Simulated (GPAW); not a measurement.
## VOF2 monolayer: a ladder in the plane-wave cutoff

Wanted: the cheapest choice of the plane-wave cutoff that holds the magnetic results of VOF2 monolayer.

Calculated with GPAW 26.7.0; PBE with U = 3.2 eV on V d; plane waves with GPAW's PAW setups, scalar-relativistic.

## 1. The structure

The cell holds 4 atoms: 1 V, 1 O and 2 F. Its edges and angles: a = 3.103 Å, b = 3.633 Å, c = 17.510 Å, α = 90.0°, β = 90.0°, γ = 90.0°. It derives from VOF2. one layer cut from the bulk crystal, unrelaxed, 15 A of vacuum. Vacuum lies along c.

## 2. Rung 1 (250 eV), start ferro +

The ladder starts at a low cutoff and climbs, to see from where on the results stand still.

order1.py

```python
import json
import numpy as np
from ase import Atoms
from ase.parallel import paropen, parprint
from gpaw import GPAW

atoms = Atoms(['V', 'O', 'F', 'F'],
    cell=[[3.102883, 0.0, 0.0],
         [0.0, 3.633212, 0.0],
         [0.0, 0.0, 17.509763]],
    scaled_positions=[[0.519878, 0.5, 0.5],
         [0.519878, 0.0, 0.5],
         [0.019848, 0.5, 0.571668],
         [0.019909, 0.5, 0.428332]],
    pbc=True,
    magmoms=[2.0, 0.0, 0.0, 0.0])
atoms.calc = GPAW(mode={'name': 'pw', 'ecut': 250},
    xc='PBE',
    kpts={'size': (8, 8, 1), 'gamma': True},
    occupations={'name': 'fermi-dirac', 'width': 0.05},
    convergence={'density': 1e-05, 'energy': 1e-05},
    maxiter=200,
    setups={'V': ':d,3.2'},
    symmetry={'tolerance': 1e-4},
    txt='order1.txt')
e = atoms.get_potential_energy(force_consistent=True)
res = {'free_energy': e, 'energy_sigma0': atoms.get_potential_energy(), 'fermi_energy': atoms.calc.get_fermi_level()}
res['moments'] = atoms.get_magnetic_moments().tolist()
res['total'] = atoms.get_magnetic_moment()
parprint('site moments (muB):', np.round(res['moments'], 3))
parprint(f"total moment: {res['total']:.3f} muB")
parprint(f'free energy: {e:.6f} eV')
atoms.calc.write('order1.gpw')
with paropen('results.json', 'w') as f:
    json.dump(res, f)
```

Started as:

```bash
$ OMP_NUM_THREADS=1 python3 order1.py > order1.log
```

The log of the run:

```text
site moments (muB): [ 1.064 -0.074  0.002  0.002]
total moment: 1.000 muB
free energy: 22.310211 eV

--- order1.txt ---
Input parameters:
  mode=PW(ecut=250),
  convergence={'density': 1e-05, 'energy': 1e-05},
  kpts=MonkhorstPack(size=(8, 8, 1), gamma=True),
  maxiter=200,
  occupations=Occupations(name='fermi-dirac', width=0.05),
  setups={'V': ':d,3.2'},
  symmetry=Symmetry(tolerance=0.0001),
  xc=XC(name='PBE')

Diagonalizing LCAO Hamiltonian
Converting LCAO to pw mode
   .-------.
  /|       |
 * |       |
 | |       |
 | |       |
 | |       |
 | |       |
 | |       |
 | |       |
 | |       |
 |F|       |
 | |       |
 | |  V    |
 | | O     |
 |F|       |
 | |       |
 | |       |
 | |       |
 | |       |
 | |       |
 | |       |
 | |       |
 | .-------.
 |/       /
 *-------*

Atoms  # Å, Bohr magnetons
|   | symbol |        x |        y |         z |    initial magnetic moments |
|---|--------|----------|----------|-----------|-----------------------------|
| 0 |      V | 1.613121 | 1.816606 |  8.754881 | ( 0.0000,  0.0000,  2.0000) |
| 1 |      O | 1.613121 | 0.000000 |  8.754881 | ( 0.0000,  0.0000,  0.0000) |
| 2 |      F | 0.061586 | 1.816606 | 10.009771 | ( 0.0000,  0.0000,  0.0000) |
| 3 |      F | 0.061775 | 1.816606 |  7.499992 | ( 0.0000,  0.0000,  0.0000) |

Unit cell  # Å
| periodic |        x |        y |         z |   lengths |    angles |
|----------|----------|----------|-----------|-----------|-----------|
|      yes | 3.102883 | 0.000000 |  0.000000 |  3.102883 | 90.000000 |
|      yes | 0.000000 | 3.633212 |  0.000000 |  3.633212 | 90.000000 |
|      yes | 0.000000 | 0.000000 | 17.509763 | 17.509763 | 90.000000 |

Number of symmetries: 4

BZ-sampling:
  Number of BZ points: 64
  Number of IBZ points: 25

  Monkhorst-Pack size: [8, 8, 1]
  Monkhorst-Pack shift: [0.0625, 0.0625, 0.0]

Plane wave coefficients: 1808
Cutoff: 250.0 eV

Spin-components: 2 (collinear spins)
Bands:           25
Projectors:      21
Spin-degeneracy: 1
Datatype:        complex128

Parallelization:
  kpt:    1
  domain: 1
  band:   1

Density:
  Valence electrons: 33.0
  Components: 2
  Grid points: [12 14 64]
  Charge: 0.0  # |e|

Potential:
  Grid points: [12 14 64]

[... setups left out ...]
Reference energy: -33289.509434  # eV

eigensolver:
  PPCG
  Converge bands: occupied
  niter=2

density mixing:
  MSR1-Mixer
  Pratt-step length: 0.05
  Maximum mixing coefficient: 0.75
  Old densities: 10
  SVD Regularization: 0.005
  Good broyden scale: 1.0
  Trust region scale: 1.0
  Backstep threshold: 4.0
  History deletion threshold: 6.0
  Fourier metric: weight=20.0, sigma=0.015

occupation numbers:
  Fermi-Dirac:
    width: 0.0500  # eV

poisson solver:
  ecut: 2000.0  # eV

xc functional:
  name: PBE with 2 nearest neighbor stencil

convergence criteria:
- Maximum integral of absolute [dens]ity change: 1e-05 electrons / valence electron
- Maximum [total energy] change in last 3 cyles: 1e-05 eV / valence electron
- Maximum integral of absolute [eigenst]ate change: 4e-08 eV^2 / valence electron
maximum number of iterations: 200

SCF iterations
|iter     |      energy | eigst |  dens |  magmom |
|---------|-------------|-------|-------|---------|
|iter:   1|       0s |   19.877232 | -0.12 |       |  +2.0006|
|iter:   2|       2s |   20.518495 | -1.78 | -0.79 |  +1.9505|
|iter:   3|       4s |   22.562321 | -0.81 | -0.83 |  +1.2901|
|iter:   4|       6s |   21.943057 | -1.09 | -1.18 |  +1.0988|
|iter:   5|       7s |   22.430490 | -1.47 | -1.23 |  +1.0963|
|iter:   6|       9s |   22.336752 | -2.28 | -1.58 |  +1.0068|
|iter:   7|      11s |   22.321909 | -3.37 | -2.13 |  +1.0048|
|iter:   8|      13s |   22.311520 | -3.30 | -2.27 |  +0.9982|
|iter:   9|      15s |   22.310690 | -3.90 | -2.60 |  +0.9984|
|iter:  10|      17s |   22.310230 | -4.42 | -2.95 |  +1.0001|
|iter:  11|      18s |   22.310214 | -5.57 | -3.57 |  +1.0001|
|iter:  12|      20s |   22.310212c| -6.35 | -3.95 |  +1.0000|
|iter:  13|      22s |   22.310211c| -7.04 | -4.50 |  +1.0000|
|iter:  14|      24s |   22.310211c| -7.51c| -5.00 |  +1.0000|
|iter:  15|      25s |   22.310211c| -7.82c| -5.51c|  +1.0000|

Converged in 15 steps
Energy contributions relative to reference atoms: (reference = -33289.509434)

Energy contributions:
  Kinetic:        -161.264583
  Coulomb:         187.193476
  Zero:              1.697184
  External:          0.000000
  Xc:               -5.315865
  Entropy:          -0.000000
  Spinorbit:         0.000000
  ----------------------------
  Free energy:      22.310211
  Extrapolated:     22.310211

dipole moment: (-17.000331, -10.625455, 0.000006)  # |e|*Ang

Total magnetic moment: (0.000000, 0.000000, 0.999999)

Local magnetic moments
|        x |        y |         z |
|----------|----------|-----------|
| 0.000000 | 0.000000 |  1.063920 |  # V    0
| 0.000000 | 0.000000 | -0.073552 |  # O    1
| 0.000000 | 0.000000 |  0.001515 |  # F    2
| 0.000000 | 0.000000 |  0.001515 |  # F    3

Fermi level: -5.106
Eigenvalues  # (at kpt = [0.000, 0.000, 0.000])
| band index |      eig [eV] | occ [0-1] |      eig [eV] | occ [0-1] |
|------------|---------------|-----------|---------------|-----------|
|          0 |       -71.068 |     1.000 |       -69.931 |     1.000 |
|        ... |               |           |               |           |
|          9 |        -8.907 |     1.000 |        -8.910 |     1.000 |
|         10 |        -8.765 |     1.000 |        -8.699 |     1.000 |
|         11 |        -8.674 |     1.000 |        -8.656 |     1.000 |
|         12 |        -8.227 |     1.000 |        -8.194 |     1.000 |
|         13 |        -7.228 |     1.000 |        -7.322 |     1.000 |
|         14 |        -6.964 |     1.000 |        -7.132 |     1.000 |
|         15 |        -6.876 |     1.000 |        -5.911 |     1.000 |
|         16 |        -5.689 |     1.000 |        -3.395 |     0.000 |
|         17 |        -4.435 |     0.000 |        -2.952 |     0.000 |
|         18 |        -3.811 |     0.000 |        -2.413 |     0.000 |
|         19 |        -2.772 |     0.000 |        -1.288 |     0.000 |
|         20 |        -0.841 |     0.000 |        -0.412 |     0.000 |
|         21 |         0.780 |     0.000 |         0.905 |     0.000 |
|         22 |         1.557 |     0.000 |         1.561 |     0.000 |
|         23 |         1.980 |     0.000 |         2.001 |     0.000 |
|         24 |         3.207 |     0.000 |         3.222 |     0.000 |

Gap: 1.189 eV
Transition (v -> c):
  (s=0, k=0, n=16, [0.00, 0.00, 0.00]) -> (s=0, k=20, n=17, [0.50, 0.00, 0.00])
Direct/indirect transitions are different
Direct gap: 1.254 eV
Transition at: (s=0, k=0, n=16, [0.00, 0.00, 0.00])
```

Run time: 29 s. Hardware: 1 MPI rank of Intel Xeon Platinum 8488C (Sapphire Rapids), shared host; peak memory 0.2 GiB.

Spin moment in the augmentation sphere by atom:

```tsv
atom	spin moment in the augmentation sphere (μB)
V1	1.06
O2	-0.07
F3	0.00
F4	0.00
```

This step gave:

```yaml
magnetization: 1.0000 μB
final_state: ferromagnetic
```

After 15 cycles the largest moment stands at 1.06 μB.

## 3. Rung 1 (250 eV), start antiferro q=(0,1/2,0) +-

The second start gives the energy difference between the two end states, the quantity that is followed up the ladder. Its q is in fractions of the reciprocal vectors of the first run's cell.

order2.py

```python
import json
import numpy as np
from ase import Atoms
from ase.parallel import paropen, parprint
from gpaw import GPAW

atoms = Atoms(['V', 'V', 'O', 'O', 'F', 'F', 'F', 'F'],
    cell=[[3.102883, 0.0, 0.0],
         [0.0, 7.266424, 0.0],
         [0.0, 0.0, 17.509763]],
    scaled_positions=[[0.519878, 0.25, 0.5],
         [0.519878, 0.75, 0.5],
         [0.519878, 0.0, 0.5],
         [0.519878, 0.5, 0.5],
         [0.019848, 0.25, 0.571668],
         [0.019848, 0.75, 0.571668],
         [0.019909, 0.25, 0.428332],
         [0.019909, 0.75, 0.428332]],
    pbc=True,
    magmoms=[2.0, -2.0, 0.0, 0.0, 0.0, 0.0, 0.0, 0.0])
atoms.calc = GPAW(mode={'name': 'pw', 'ecut': 250},
    xc='PBE',
    kpts={'size': (8, 4, 1), 'gamma': True},
    occupations={'name': 'fermi-dirac', 'width': 0.05},
    convergence={'density': 1e-05, 'energy': 1e-05},
    maxiter=200,
    setups={'V': ':d,3.2'},
    symmetry={'tolerance': 1e-4},
    txt='order2.txt')
e = atoms.get_potential_energy(force_consistent=True)
res = {'free_energy': e, 'energy_sigma0': atoms.get_potential_energy(), 'fermi_energy': atoms.calc.get_fermi_level()}
res['moments'] = atoms.get_magnetic_moments().tolist()
res['total'] = atoms.get_magnetic_moment()
parprint('site moments (muB):', np.round(res['moments'], 3))
parprint(f"total moment: {res['total']:.3f} muB")
parprint(f'free energy: {e:.6f} eV')
atoms.calc.write('order2.gpw')
with paropen('results.json', 'w') as f:
    json.dump(res, f)
```

Started as:

```bash
$ OMP_NUM_THREADS=1 python3 order2.py > order2.log
```

The log of the run:

```text
site moments (muB): [ 1.069 -1.069  0.     0.     0.007 -0.007  0.007 -0.007]
total moment: -0.000 muB
free energy: 44.451597 eV

--- order2.txt ---
Input parameters:
  mode=PW(ecut=250),
  convergence={'density': 1e-05, 'energy': 1e-05},
  kpts=MonkhorstPack(size=(8, 4, 1), gamma=True),
  maxiter=200,
  occupations=Occupations(name='fermi-dirac', width=0.05),
  setups={'V': ':d,3.2'},
  symmetry=Symmetry(tolerance=0.0001),
  xc=XC(name='PBE')

Diagonalizing LCAO Hamiltonian
Converting LCAO to pw mode
     .-------.
    /|       |
   / |       |
  /  |       |
 *   |       |
 |   |       |
 |   |       |
 |   |       |
 |   |       |
 |   |       |
 |  F|       |
 |   |       |
 |F  |  V    |
 |   | O     |
 |  F|V      |
 |   O       |
 |F  |       |
 |   |       |
 |   |       |
 |   |       |
 |   |       |
 |   |       |
 |   .-------.
 |  /       /
 | /       /
 |/       /
 *-------*

Atoms  # Å, Bohr magnetons
|   | symbol |        x |        y |         z |    initial magnetic moments |
|---|--------|----------|----------|-----------|-----------------------------|
| 0 |      V | 1.613121 | 1.816606 |  8.754881 | ( 0.0000,  0.0000,  2.0000) |
| 1 |      V | 1.613121 | 5.449818 |  8.754881 | ( 0.0000,  0.0000, -2.0000) |
| 2 |      O | 1.613121 | 0.000000 |  8.754881 | ( 0.0000,  0.0000,  0.0000) |
| 3 |      O | 1.613121 | 3.633212 |  8.754881 | ( 0.0000,  0.0000,  0.0000) |
| 4 |      F | 0.061586 | 1.816606 | 10.009771 | ( 0.0000,  0.0000,  0.0000) |
| 5 |      F | 0.061586 | 5.449818 | 10.009771 | ( 0.0000,  0.0000,  0.0000) |
[...]
Entropy:          -0.000000
  Spinorbit:         0.000000
  ----------------------------
  Free energy:      44.451597
  Extrapolated:     44.451597

dipole moment: (-33.996592, -21.250444, 0.000011)  # |e|*Ang

Total magnetic moment: (0.000000, 0.000000, -0.000000)

Local magnetic moments
|        x |        y |         z |
|----------|----------|-----------|
| 0.000000 | 0.000000 |  1.068880 |  # V    0
| 0.000000 | 0.000000 | -1.068880 |  # V    1
| 0.000000 | 0.000000 |  0.000000 |  # O    2
| 0.000000 | 0.000000 |  0.000000 |  # O    3
| 0.000000 | 0.000000 |  0.006784 |  # F    4
| 0.000000 | 0.000000 | -0.006784 |  # F    5
| 0.000000 | 0.000000 |  0.006784 |  # F    6
| 0.000000 | 0.000000 | -0.006784 |  # F    7

Fermi level: -4.958
Eigenvalues  # (at kpt = [0.000, 0.000, 0.000])
| band index |      eig [eV] | occ [0-1] |      eig [eV] | occ [0-1] |
|------------|---------------|-----------|---------------|-----------|
|          0 |       -71.075 |     1.000 |       -71.075 |     1.000 |
|        ... |               |           |               |           |
|         25 |        -8.205 |     1.000 |        -8.205 |     1.000 |
|         26 |        -8.120 |     1.000 |        -8.120 |     1.000 |
|         27 |        -7.375 |     1.000 |        -7.375 |     1.000 |
|         28 |        -7.293 |     1.000 |        -7.293 |     1.000 |
[...]
|         38 |        -1.353 |     0.000 |        -1.353 |     0.000 |
|         39 |        -0.826 |     0.000 |        -0.826 |     0.000 |
|         40 |        -0.395 |     0.000 |        -0.395 |     0.000 |
|        ... |               |           |               |           |
|         43 |         1.558 |     0.000 |         1.558 |     0.000 |

Gap: 1.703 eV
Transition (v -> c):
  (s=1, k=0, n=32, [0.00, 0.00, 0.00]) -> (s=0, k=15, n=33, [0.50, 0.00, 0.00])
Direct/indirect transitions are different
Direct gap: 1.831 eV
Transition at: (s=1->0, k=0, n=32, [0.00, 0.00, 0.00])


[key lines of the parts left out:]
Converged in 16 steps
```

Wall time 89 s (1 MPI rank); peak memory 0.3 GiB.

Spin moment in the augmentation sphere by atom:

```tsv
atom	spin moment in the augmentation sphere (μB)
V1	1.07
V2	-1.07
O3	0.00
O4	0.00
F5	0.01
F6	-0.01
F7	0.01
F8	-0.01
```

This step gave:

- magnetization: 0 μB
- final state: antiferromagnetic

This start lies -84.4 meV a seeded atom from the first; its largest moment is 1.07 μB.

## 4. Rung 2 (325 eV), start ferro +

order1.py is the script of step 2 with these lines changed:

```diff
@@ -16,3 +16,3 @@
     magmoms=[2.0, 0.0, 0.0, 0.0])
-atoms.calc = GPAW(mode={'name': 'pw', 'ecut': 250},
+atoms.calc = GPAW(mode={'name': 'pw', 'ecut': 325},
     xc='PBE',
```

Started as:

```bash
$ OMP_NUM_THREADS=1 python3 order1.py > order1.log
```

The log of the run:

```text
site moments (muB): [ 1.077e+00 -8.700e-02  1.000e-03  1.000e-03]
total moment: 1.000 muB
free energy: -10.450466 eV

--- order1.txt ---
Input parameters:
  mode=PW(ecut=325),
  convergence={'density': 1e-05, 'energy': 1e-05},
  kpts=MonkhorstPack(size=(8, 8, 1), gamma=True),
  maxiter=200,
  occupations=Occupations(name='fermi-dirac', width=0.05),
  setups={'V': ':d,3.2'},
  symmetry=Symmetry(tolerance=0.0001),
[...]
|         21 |         1.170 |     0.000 |         1.269 |     0.000 |
|         22 |         1.748 |     0.000 |         1.755 |     0.000 |
|         23 |         2.188 |     0.000 |         2.214 |     0.000 |
|         24 |         3.390 |     0.000 |         3.404 |     0.000 |

Gap: 1.425 eV
Transition (v -> c):
  (s=0, k=0, n=16, [0.00, 0.00, 0.00]) -> (s=0, k=20, n=17, [0.50, 0.00, 0.00])
Direct/indirect transitions are different
Direct gap: 1.512 eV
Transition at: (s=0, k=0, n=16, [0.00, 0.00, 0.00])


[key lines of the parts left out:]
Free energy:     -10.450466
Converged in 15 steps
dipole moment: (-16.360950, -10.414553, 0.000006)  # |e|*Ang
Fermi level: -5.247
```

Run time: 45 s. Hardware: 1 MPI rank; peak memory 0.24 GiB.

This step gave:

| Quantity | Value |
| --- | --- |
| magnetization | 1 μB |
| final state | ferromagnetic |
| largest moment | 1.077 μB |

The largest moment moves by +0.01 μB from rung 1, at 1.5 times its CPU time.

## 5. Rung 2 (325 eV), start antiferro q=(0,1/2,0) +-

order2.py is the script of step 3 with these lines changed:

```diff
@@ -20,3 +20,3 @@
     magmoms=[2.0, -2.0, 0.0, 0.0, 0.0, 0.0, 0.0, 0.0])
-atoms.calc = GPAW(mode={'name': 'pw', 'ecut': 250},
+atoms.calc = GPAW(mode={'name': 'pw', 'ecut': 325},
     xc='PBE',
```

Started as:

```bash
$ OMP_NUM_THREADS=1 python3 order2.py > order2.log
```

The log of the run:

```text
site moments (muB): [ 1.076 -1.076 -0.    -0.     0.008 -0.008  0.008 -0.008]
total moment: -0.000 muB
free energy: -20.899271 eV

--- order2.txt ---
Input parameters:
  mode=PW(ecut=325),
  convergence={'density': 1e-05, 'energy': 1e-05},
  kpts=MonkhorstPack(size=(8, 4, 1), gamma=True),
  maxiter=200,
  occupations=Occupations(name='fermi-dirac', width=0.05),
  setups={'V': ':d,3.2'},
[...]
|         39 |        -1.196 |     0.000 |        -1.196 |     0.000 |
|         40 |        -0.742 |     0.000 |        -0.742 |     0.000 |
|        ... |               |           |               |           |
|         43 |         1.751 |     0.000 |         1.751 |     0.000 |

Gap: 1.956 eV
Transition (v -> c):
  (s=0, k=0, n=32, [0.00, 0.00, 0.00]) -> (s=0, k=15, n=33, [0.50, 0.00, 0.00])
Direct/indirect transitions are different
Direct gap: 2.088 eV
Transition at: (s=0, k=0, n=32, [0.00, 0.00, 0.00])


[key lines of the parts left out:]
Free energy:     -20.899271
Converged in 16 steps
dipole moment: (-32.721790, -20.829198, 0.000011)  # |e|*Ang
Fermi level: -5.107
```

Wall time 2.2 min (1 MPI rank); peak memory 0.39 GiB.

Read from the output:

```yaml
magnetization: 0 μB
final_state: antiferromagnetic
largest_moment: 1.077 μB
```

This start lies +0.8 meV a seeded atom from the first, a change of +85.2 meV since rung 1; its largest moment is 1.08 μB.

## 6. Rung 3 (400 eV), start ferro +

order1.py is the script of step 4 with these lines changed:

```diff
@@ -16,3 +16,3 @@
     magmoms=[2.0, 0.0, 0.0, 0.0])
-atoms.calc = GPAW(mode={'name': 'pw', 'ecut': 325},
+atoms.calc = GPAW(mode={'name': 'pw', 'ecut': 400},
     xc='PBE',
```

Started as:

```bash
$ OMP_NUM_THREADS=1 python3 order1.py > order1.log
```

The log of the run:

```text
site moments (muB): [ 1.081 -0.09   0.     0.   ]
total moment: 1.000 muB
free energy: -21.181897 eV

--- order1.txt ---
Input parameters:
  mode=PW(ecut=400),
  convergence={'density': 1e-05, 'energy': 1e-05},
  kpts=MonkhorstPack(size=(8, 8, 1), gamma=True),
  maxiter=200,
  occupations=Occupations(name='fermi-dirac', width=0.05),
  setups={'V': ':d,3.2'},
  symmetry=Symmetry(tolerance=0.0001),
  xc=XC(name='PBE')

[...]
|         21 |         1.320 |     0.000 |         1.413 |     0.000 |
|         22 |         1.848 |     0.000 |         1.857 |     0.000 |
|         23 |         2.350 |     0.000 |         2.373 |     0.000 |
|         24 |         3.528 |     0.000 |         3.542 |     0.000 |

Gap: 1.370 eV
Transition (v -> c):
  (s=0, k=0, n=16, [0.00, 0.00, 0.00]) -> (s=0, k=20, n=17, [0.50, 0.00, 0.00])
Direct/indirect transitions are different
Direct gap: 1.445 eV
Transition at: (s=0, k=0, n=16, [0.00, 0.00, 0.00])


[key lines of the parts left out:]
Free energy:     -21.181897
Converged in 16 steps
dipole moment: (-16.096302, -10.294013, 0.000006)  # |e|*Ang
Fermi level: -5.247
```

It took 71 s on 1 MPI rank; peak memory 0.29 GiB.

Read from the output:

* magnetization: 1.000 μB
* final state: ferromagnetic
* largest moment: 1.081 μB

The largest moment is that of rung 2, at 1.6 times its CPU time.

## 7. Rung 3 (400 eV), start antiferro q=(0,1/2,0) +-

order2.py is the script of step 5 with these lines changed:

```diff
@@ -20,3 +20,3 @@
     magmoms=[2.0, -2.0, 0.0, 0.0, 0.0, 0.0, 0.0, 0.0])
-atoms.calc = GPAW(mode={'name': 'pw', 'ecut': 325},
+atoms.calc = GPAW(mode={'name': 'pw', 'ecut': 400},
     xc='PBE',
```

Started as:

```bash
$ OMP_NUM_THREADS=1 python3 order2.py > order2.log
```

The log of the run:

```text
site moments (muB): [ 1.078 -1.078 -0.    -0.     0.007 -0.007  0.007 -0.007]
total moment: 0.000 muB
free energy: -42.382056 eV

--- order2.txt ---
Input parameters:
  mode=PW(ecut=400),
  convergence={'density': 1e-05, 'energy': 1e-05},
  kpts=MonkhorstPack(size=(8, 4, 1), gamma=True),
  maxiter=200,
  occupations=Occupations(name='fermi-dirac', width=0.05),
  setups={'V': ':d,3.2'},
[...]
|         40 |        -0.792 |     0.000 |        -0.792 |     0.000 |
|        ... |               |           |               |           |
|         43 |         1.850 |     0.000 |         1.850 |     0.000 |

Gap: 1.902 eV
Transition (v -> c):
  (s=0, k=0, n=32, [0.00, 0.00, 0.00]) -> (s=1, k=15, n=33, [0.50, 0.00, 0.00])
Direct/indirect transitions are different
Direct gap: 2.028 eV
Transition at: (s=0->1, k=0, n=32, [0.00, 0.00, 0.00])


[key lines of the parts left out:]
Free energy:     -42.382056
Converged in 17 steps
dipole moment: (-32.191902, -20.588061, 0.000011)  # |e|*Ang
Fermi level: -5.105
```

Elapsed: 3.4 min, on 1 MPI rank; peak memory 0.48 GiB.

Numbers from this step:

```yaml
magnetization: 0 μB
final_state: antiferromagnetic
largest_moment: 1.078 μB
```

This start lies -9.1 meV a seeded atom from the first, a change of -10.0 meV since rung 2; its largest moment is 1.08 μB.

(Continued in part 2 of 2.)

[Logs and program files are shortened in this print: banners, set-up blocks, solver, clock and traceback lines can be left out without a mark of their own.]

[Logs are printed without paths, hosts, clocks, repeated set-up lines and the standing remarks that a program may print on its own settings, such as how far it seeks lower states.]

[Hosts, paths, dates, database ids (printed as entryN), source tags and the programs' standing remarks are cut or masked in the printed files.]

[Where a cell is said to come from a database of computed structures, the database is the Materials Project.]
